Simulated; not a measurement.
# Quasiparticle gap of HfS2 (layers cut from the bulk crystal), part 2 of 2

Aim: the quasiparticle gap of HfS2 (layers cut from the bulk crystal), starting from PBE.

PBE, then G0W0 on it, plane waves, PAW. Known limits of the many-body steps: finite bands, screening cutoff and k mesh; no spin-orbit coupling in G0W0; screening cutoff under 40 eV in some runs.

So far. Step 3 (Bands along the symmetry lines): Over mesh and path the gap is 1.221 eV, from k = Γ to k = (0.500, 0.000, 0.000). The least direct gap found is 2.051 eV, at k = Γ. The program's warnings for this run: xc potential rough in thin density.

## Step 4: The quasiparticle correction

G0W0 replaces the xc potential by a self-energy built once from the orbitals of the start. Levels are corrected in the window of bands that the input names, at points of the mesh.

This step: G0W0 on PBE, plane waves, PAW; PAW set soft_1.

File input.yaml:

```yaml
crystal:
  lattice:
    - [3.6230536076, 0.0, 0.0]
    - [-1.8115268038, 3.1376564635, 0.0]
    - [0.0, 0.0, 29.0]
  atoms:
    - { symbol: S, position: [0.3333333333, 0.6666666667, 0.4498966028] }
    - { symbol: Hf, position: [0.0, 0.0, 0.5] }
    - { symbol: S, position: [0.6666666667, 0.3333333333, 0.5501033972] }
  periodic: [true, true, false]
kpoints:
  mp_grid: { grid: [6, 6, 1] }
hamiltonian:
  xc: pbe
  pseudopotentials: { kind: paw, paw: { folder: soft_1 } }
scf:
  occupations: { method: fixed }
  convergence: { dr2_threshold: 1.0e-10 }
gw:
  n_empty_bands: 264
  ecut_chi: 50.0
  qp_bands: [v2, c2]
  qp_kpoints: band_edges
  screening: { model: contour_deformation }
```

On the command line:

```sh
$ dft run input.yaml --threads 4 --pin off --max-ram 17510MiB --backend cpu --events-out ev --progress --plain --runs-dir out
```

Numbers of over 12 decimals in the logs are rounded to 6 here.

The log of the run:

```text
[...]
Crystal: 3 atoms, lattice volume = 329.669 Å³
Basis set: ecut = 420 eV, 6337 PW (Γ)
Bands: 23, of which v1, the nominal top of the filled ones, is band 19 counted from 1 (18 counted from 0)
Symmetry: 12 space group operations
[...]
k-points: 7 of 36
[...]
SCF iter   1: F=—  HF=-17531.936353 eV  |F-HF|=—  |Δ(HF+E_count)|=         —  Δρ=2.39e-2  dr2=3.05e0  ethr=3.10e-3  ⟨swp⟩=7.3  Hψ=915  notcnv=0  defer=11
[...]
SCF iter  12: F=-17531.032644 eV  HF=-17531.032644 eV  |F-HF|=0.00e0  |Δ(HF+E_count)|=  5.09e-11  Δρ=2.27e-8  dr2=1.48e-12  ethr=1.00e-12  ⟨swp⟩=14.1  Hψ=934  notcnv=0
SCF 1 converged in 12 iterations: F = -17531.032644 eV  dr2 = 1.48e-12
[...]
G₀W₀ screening: q 1/7
[... further progress lines ...]
SCF converged after 12 iterations
Free energy (F): -17531.032644 eV
[...]
Internal energy: -17531.032644 eV  (E = F + TS)
E sigma→0 (E₀):  -17531.032644 eV
Fermi energy:    -6.343030 eV
[...]
--- Band table (eV; the first three rows and the last of 7) ---
  k-point 0: bands = [... 15 lower, -8.9669, -7.2542, -6.3430, -6.3430, -4.2920, -4.2920, -3.5771, -1.0340]
  k-point 1: bands = [... 15 lower, -8.8209, -7.8628, -6.9299, -6.8541, -4.4299, -3.5168, -3.0533, -1.4629]
  k-point 2: bands = [... 15 lower, -8.8873, -8.7049, -7.3869, -7.2488, -4.9390, -2.6042, -2.3754, -0.6302]
  k-point 6: bands = [... 15 lower, -9.7973, -8.2326, -8.2326, -8.1520, -3.5384, -2.7309, -2.7309, -0.4134]
--- G₀W₀: contour deformation, 7 samples at zero and on the imaginary axis and 2 off it, 36 q-points, 264 empty bands' worth ---
  eigenvalues of the whole cell's RPA ε∞ on this k-mesh (on a slab, of 1 + 4πα/V) = 1.1558, 3.1595, 3.1595; static W/v taken at q = 0 is 0.524620
  gw.qp_kpoints: band_edges: 7 of 7 stored k-points solved, in 1 pass; an edge of the gap read off the rows below is read off those points alone
    ik  band        ε_KS         Σx   Σc(E_QP)       V_xc       Z   E_QP_lin       E_QP  E_QP is
     0    18     -6.3430   -18.6206     1.9553   -16.3261  0.7332    -6.6857    -6.6822  root
     0    19     -6.3430   -18.6206     1.9553   -16.3261  0.7332    -6.6857    -6.6822  root
     0    20     -4.2920   -10.7592    -4.2507   -15.9038  0.7365    -3.3656    -3.3982  root
     0    21     -4.2920   -10.7592    -4.2507   -15.9038  0.7365    -3.3656    -3.3982  root
     1    18     -6.9299   -18.1278     1.9123   -15.8444  0.7282    -7.3055    -7.3010  root
     1    19     -6.8541   -17.8839     2.2822   -15.1551  0.7216    -7.3079    -7.3006  root
     1    20     -4.4299   -10.4158    -4.0231   -15.2816  0.7378    -3.5591    -3.5872  root
     1    21     -3.5168   -11.2150    -4.4024   -16.5166  0.7230    -2.5790    -2.6176  root
     2    18     -7.3869   -18.3536     2.2697   -15.6427  0.7224    -7.8354    -7.8280  root
     2    19     -7.2488   -18.0154     2.4081   -15.1588  0.7139    -7.7053    -7.6972  root
     2    20     -4.9390   -10.0723    -3.7067   -14.5642  0.7418    -4.1315    -4.1538  root
     2    21     -2.6042   -11.3710    -5.0315   -17.3522  0.7064    -1.6150    -1.6545  root
     3    18     -7.6540   -17.9848     2.5936   -14.8891  0.7079    -8.1681    -8.1562  root
     3    19     -7.3971   -18.5953     2.4299   -15.7026  0.7221    -7.8679    -7.8599  root
     3    20     -5.1222   -10.2393    -3.5336   -14.5442  0.7415    -4.3302    -4.3510  root
     3    21     -2.2017   -11.8279    -5.3612   -18.1831  0.7027    -1.1572    -1.2076  root
     4    18     -7.9248   -17.9158     2.2593   -15.2409  0.7118    -8.3490    -8.3404  root
     4    19     -6.9423   -18.2052     2.3550   -15.4219  0.7189    -7.3773    -7.3706  root
     4    20     -3.9568   -10.3744    -4.3483   -15.5773  0.7272    -3.0695    -3.1022  root
     4    21     -3.7091   -10.7203    -3.9028   -15.4491  0.7269    -2.8553    -2.8831  root
     5    18     -8.3202   -18.2557     2.6800   -15.1213  0.6974    -8.7844    -8.7746  root
     5    19     -7.5988   -18.1446     2.5734   -15.0985  0.7080    -8.0806    -8.0713  root
     5    20     -4.2097   -10.5833    -3.8786   -15.2736  0.7322    -3.3702    -3.3980  root
     5    21     -2.8204   -10.8620    -4.6938   -16.4579  0.7124    -1.8828    -1.9183  root
     6    18     -8.2326   -18.3705     2.7847   -15.1564  0.6833    -8.6704    -8.6620  root
     6    19     -8.1520   -18.1466     2.8783   -14.7260  0.7011    -8.7069    -8.6943  root
     6    20     -3.5384   -10.2879    -4.6562   -15.8169  0.7303    -2.6281    -2.6656  root
     6    21     -2.7309   -10.9506    -4.7054   -16.5585  0.7062    -1.7935    -1.8284  root
```

It took 48 s on 4 threads of Arm Neoverse V2, shared host; peak memory 1.6 GiB; 3.1 min of CPU time.

Numbers from this step:

```
bands summed                                    : 283
plane waves in the screening matrix             : 249
q-points in the mesh                            : 36
G0W0 gap over the corrected points              : 2.331 eV
k of the valence top                            : 0, 0, 0
k of the conduction bottom                      : 0, -0.5, 0
starting gap on the mesh                        : 1.221 eV
Z at the valence top                            : 0.7332
Z at the conduction bottom                      : 0.7415
least direct G0W0 gap over the corrected points : 3.284 eV
```

Over all 7 irreducible mesh points the G0W0 gap is 2.331 eV, from k = Γ to k = (0.000, -0.500, 0.000). The PBE gap of this run on the mesh is 1.221 eV. The two states that bound the G0W0 gap lie that far apart at the start, so the correction of the gap is 2.331 − 1.221 = +1.110 eV.

Labels follow the order of the start: v1 is the top filled band, c1 the lowest empty one; levels that stay degenerate share a row, the window can cut a multiplet, doubted levels are not marked in this list, bands outside the window were not corrected, and the list may be a part of the corrected levels. The levels before and after the correction (eV, zero at the valence-band top of each column):

|  | conduction bottom | valence top |
| --- | --- | --- |
| Kohn-Sham | 1.22 | 0.00 |
| G0W0 | 2.33 | 0.00 |

|  | level | occupation | energy (eV) |
| --- | --- | --- | --- |
| Kohn-Sham | Γ v2-v1 | 2 | 0.000 |
| Kohn-Sham | Γ c1-c2 | 0 | 2.051 |
| Kohn-Sham | (0 -0.5 0) v2 | 2 | -1.311 |
| Kohn-Sham | (0 -0.5 0) v1 | 2 | -1.054 |
| Kohn-Sham | (0 -0.5 0) c1 | 0 | 1.221 |
| Kohn-Sham | (0 -0.5 0) c2 | 0 | 4.141 |
| G0W0 | Γ v2-v1 | 2 | 0.000 |
| G0W0 | Γ c1-c2 | 0 | 3.284 |
| G0W0 | (0 -0.5 0) v2 | 2 | -1.474 |
| G0W0 | (0 -0.5 0) v1 | 2 | -1.178 |
| G0W0 | (0 -0.5 0) c1 | 0 | 2.331 |
| G0W0 | (0 -0.5 0) c2 | 0 | 5.475 |

The parts of the quasiparticle energy for the two states that bound the G0W0 gap, in eV on the run's own scale (QP = start + Σx + Σc − Vxc, with Σc at the quasiparticle energy):

| edge | k | band | start | Σx | Σc | Vxc | Z | QP |
| --- | --- | --- | --- | --- | --- | --- | --- | --- |
| valence top | Γ | 18 | −6.343 | −18.621 | 1.955 | −16.326 | 0.733 | −6.682 |
| conduction bottom | (0.000, -0.500, 0.000) | 20 | −5.122 | −10.239 | −3.534 | −14.544 | 0.742 | −4.351 |

## Step 5: Spin-orbit coupling in PBE

This run has two-component orbitals with spin-orbit coupling.

This step: DFT, PBE with spin-orbit coupling, plane waves, PAW; PAW set soft_1.

File input.yaml:

```yaml
crystal:
  lattice:
    - [3.6230536076, 0.0, 0.0]
    - [-1.8115268038, 3.1376564635, 0.0]
    - [0.0, 0.0, 29.0]
  atoms:
    - { symbol: S, position: [0.3333333333, 0.6666666667, 0.4498966028] }
    - { symbol: Hf, position: [0.0, 0.0, 0.5] }
    - { symbol: S, position: [0.6666666667, 0.3333333333, 0.5501033972] }
  periodic: [true, true, false]
kpoints:
  mp_grid: { grid: [6, 6, 1] }
  band_path:
    path: [[0.0, 0.0, 0.0], [0.5, 0.0, 0.0], [0.3333333333, 0.3333333333, 0.0]]
    npoints: 1
hamiltonian:
  xc: pbe
  pseudopotentials: { kind: paw_fr, paw: { folder: soft_1 } }
scf:
  occupations: { method: fermi_dirac, width: 0.02 }
  n_extra_bands: 10
magnetization:
  noncollinear: true
  spin_orbit: true
output:
  eigenvalues: true
  forces: true
  stress: true
  write_density: true
  write_potential: true
  elf: true
  volumetric_format: npy
```

The log of the run:

```text
[...]
non-collinear run that drives no moment, with spin-orbit: no starting moment large enough to seed its density (crystal.atoms[].spin), no starting occupations that ask for one, no magnetisation constraint and no magnetic field, so the semilocal B_xc is pinned to zero
Crystal: 3 atoms, lattice volume = 329.669 Å³
Basis set: ecut = 420 eV, 6337 PW (Γ), exchange–correlation on 50×50×400 points (8 copies of the dense FFT grid, shifted against one another)
Bands: 48, of which v1, the nominal top of the filled ones, is band 38 counted from 1 (37 counted from 0)
Symmetry: 12 space group operations + 12 with time reversal
[...]
k-points: 7 of 36
Projection manifold: j_resolved (fully-relativistic pseudo-atomic orbitals)
[...]
SCF iter   1: F=—  HF=-17550.576889 eV  |F-HF|=—  |Δ(HF+E_count)|=         —  Δρ=2.40e-2  dr2=3.05e0  dr2_m=0.00e0 (ungated)  ethr=3.10e-3  |M|=0.00e0 ∫|m|=0.00e0 μB  |m|>n=0.0e0 m-floor=0.0e0 τ_xc=0.0e0  β_m=0.30  ⟨swp⟩=16.4  Hψ=1294  notcnv=0
[...]
SCF iter   9: F=-17549.687251 eV  HF=-17549.687251 eV  |F-HF|=3.00e-9  |Δ(HF+E_count)|=   1.44e-8  Δρ=1.38e-6  dr2=2.51e-9  dr2_m=0.00e0 (ungated)  ethr=2.63e-10  |M|=0.00e0 ∫|m|=0.00e0 μB  |m|>n=0.0e0 m-floor=0.0e0 τ_xc=0.0e0  ⟨swp⟩=29.7  Hψ=2023  notcnv=0
SCF 1 converged in 9 iterations: F = -17549.687251 eV  dr2 = 2.51e-9
[...]
SCF converged after 9 iterations
Magnetization: |M| = 0.0000 μB,  M = (+0.0000, +0.0000, +0.0000) μB
Absolute magnetization: 0.0000 μB (∫|m|)
  site 0: m = (+0.0000, +0.0000, +0.0000) μB, |m| = 0.0000 μB  (R = 1.05 Å)
  site 1: m = (+0.0000, +0.0000, +0.0000) μB, |m| = 0.0000 μB  (R = 1.05 Å)
  site 2: m = (+0.0000, +0.0000, +0.0000) μB, |m| = 0.0000 μB  (R = 1.05 Å)
Free energy (F): -17549.687251 eV
[...]
Internal energy: -17549.687251 eV  (E = F + TS)
E sigma→0 (E₀):  -17549.687251 eV
Fermi energy:    -5.706969 eV
[...]
--- Forces (eV/Å), atoms counted from 1 ---
  atom   1  S     -0.00000000    -0.00000000    -0.05553407
  atom   2  Hf     0.00000000     0.00000000     0.00000000
  atom   3  S     -0.00000000     0.00000000     0.05553407
  max |Σ_I F_I| component: 9.25e-18 eV/Å
--- 2D stress c σ (N/m, compression-positive) ---
        0.936589       0.000000       0.000000
       -0.000000       0.936589       0.000000
        0.000000       0.000000       0.000000
  P = ½ c Tr σ = 0.9366 N/m
--- Band table (eV; the first three rows and the last of 7) ---
  k-point 0: bands = [... 34 lower, -6.4093, -6.4093, -6.2755, -6.2755, -4.3147, -4.3147, -4.2811, -4.2811, ... 6 higher]
  k-point 1: bands = [... 34 lower, -6.9628, -6.9628, -6.8178, -6.8178, -4.4279, -4.4279, -3.5316, -3.5316, ... 6 higher]
  k-point 2: bands = [... 34 lower, -7.4224, -7.4224, -7.2126, -7.2126, -4.9329, -4.9329, -2.6433, -2.6433, ... 6 higher]
  k-point 6: bands = [... 34 lower, -8.2242, -8.2242, -8.1211, -8.1211, -3.5437, -3.5437, -2.8381, -2.8381, ... 6 higher]
```

The job ended after 10 s (4 threads; peak memory 1.3 GiB).

This step gave:

| Quantity | Value |
| --- | --- |
| gap | 1.159 eV |
| valence top at | Γ |
| conduction bottom at | M |
| least direct gap | 1.961 eV |
| cell height | 29.00 Å |
| thickness between outer atoms | 2.906 Å |
| ionisation potential (top face) | 6.275 eV |
| electron affinity (top face) | 5.116 eV |

Over mesh and listed points the gap is 1.159 eV, from k = Γ to k = (0.500, 0.000, 0.000). The least direct gap found is 1.961 eV, at k = Γ. PBE+SOC against PBE: 1.159 − 1.221 = −0.062 eV, with the same mesh, set of files (read in its fully relativistic form for the spin-orbit run) and cutoff, and both edges at the same k points. The spin-orbit run sees mesh and listed points alone, so its gap is an upper bound: the coupling can move an edge off these points, and the change over the zone, its sign included where it is small, is not known.

## Step 6: The runs together

Each gap is the least one over the points named; times are wall times on shared hosts, not benchmarks. A G0W0 time includes the run's own self-consistent start. Runs with listed points see these and the mesh alone, so an edge that moves elsewhere is missed. Rows marked * are further runs, not shown as steps, whose inputs differ from the G0W0 step on the same start in the columns given; solver thresholds can differ too. Symmetry makes (0.500, 0.000, 0.000) and (0.000, -0.500, 0.000) one point.

| level | mesh | files, cutoff | bands summed, screening | points | gap (eV) | valence top | conduction bottom | least direct gap (eV) | time |
| --- | --- | --- | --- | --- | --- | --- | --- | --- | --- |
| PBE | 6×6×1 | soft_1 PAW, 420 eV | - | mesh and path | 1.221 | Γ | (0.500, 0.000, 0.000) | 2.051 | 2.6 s |
| PBE+SOC | 6×6×1 | soft_1 PAW, 420 eV | - | mesh and listed points | 1.159 | Γ | (0.500, 0.000, 0.000) | 1.961 | 10 s |
| G0W0@PBE* | 6×6×1 | soft_1 PAW, 420 eV | 129, 28 eV | all 7 irreducible mesh points | 2.319 | Γ | (0.000, -0.500, 0.000) | 3.303 | 17 s |
| G0W0@PBE | 6×6×1 | soft_1 PAW, 420 eV | 283, 50 eV | all 7 irreducible mesh points | 2.331 | Γ | (0.000, -0.500, 0.000) | 3.284 | 48 s |

## Step 7: Results

* PBE gap over mesh and path: 1.221 eV, from k = Γ to k = (0.500, 0.000, 0.000)
* G0W0@PBE gap over all 7 irreducible mesh points: 2.331 eV, from k = Γ to k = (0.000, -0.500, 0.000)
* PBE+SOC gap over mesh and listed points: 1.159 eV
* GW settings: 6×6×1 mesh, 264 empty bands, screening to 50 eV, PAW set soft_1 files
* known limits: finite bands, screening cutoff and k mesh; no spin-orbit coupling in G0W0; screening cutoff under 40 eV in some runs

Over all 7 irreducible mesh points the G0W0 gap is 2.331 eV, from k = Γ to k = (0.000, -0.500, 0.000). The PBE gap of this run on the mesh is 1.221 eV. The two states that bound the G0W0 gap lie that far apart at the start, so the correction of the gap is 2.331 − 1.221 = +1.110 eV. The valence state moves by −6.682 − (−6.343) = −0.339 eV and the conduction state by −4.351 − (−5.122) = +0.771 eV, on the run's own scale; with 129 bands the edge states move by −0.090 and +1.009 eV, so the split between the edges depends on the bands and cutoff. Both edges that PBE shows over mesh and path lie at k points where levels were corrected. Levels at other points were not corrected, so a lower G0W0 gap elsewhere in the zone is not ruled out. From 129 bands and 28 eV to 283 bands and 50 eV the gap moves by 2.331 − 2.319 = +0.012 eV; bands and screening cutoff rise together, so their parts are not told apart. Two runs can't test a law of convergence, so the limit is not known. PBE+SOC against PBE: 1.159 − 1.221 = −0.062 eV, with the same mesh, set of files (read in its fully relativistic form for the spin-orbit run) and cutoff, and both edges at the same k points. The spin-orbit run sees mesh and listed points alone, so its gap is an upper bound: the coupling can move an edge off these points, and the change over the zone, its sign included where it is small, is not known. What spin-orbit coupling does to the G0W0 levels was not computed, so no sum with the G0W0 gap is formed. The G0W0 runs are scalar-relativistic. No pair of G0W0 runs that differ in the mesh alone is shown (6×6×1 is a supercell whose nearest images lie 22 Å apart), so the error from the mesh is not known here. G0W0 is shown with one set of atomic data (soft_1 PAW), so the error from the files is not known here. A screening cutoff under 40 eV is crude: G0W0@PBE with 129 bands at 28 eV.

[Paths, hosts, dates, memory and timing lines, banners, echoed tables and standing remarks are left out of the program output.]

[Logs are printed without paths, hosts, clocks, repeated set-up lines and the standing remarks that a program may print on its own settings, such as how far it seeks lower states.]

[Runs of the session that timed out or met a known fault of the program may be left out.]

[Cells called generated may have been cut or substituted from an entry of the Crystallography Open Database or the Materials Project.]

[Hosts, paths, dates, database ids (printed as entryN), source tags and the programs' standing remarks are cut or masked in the printed files.]
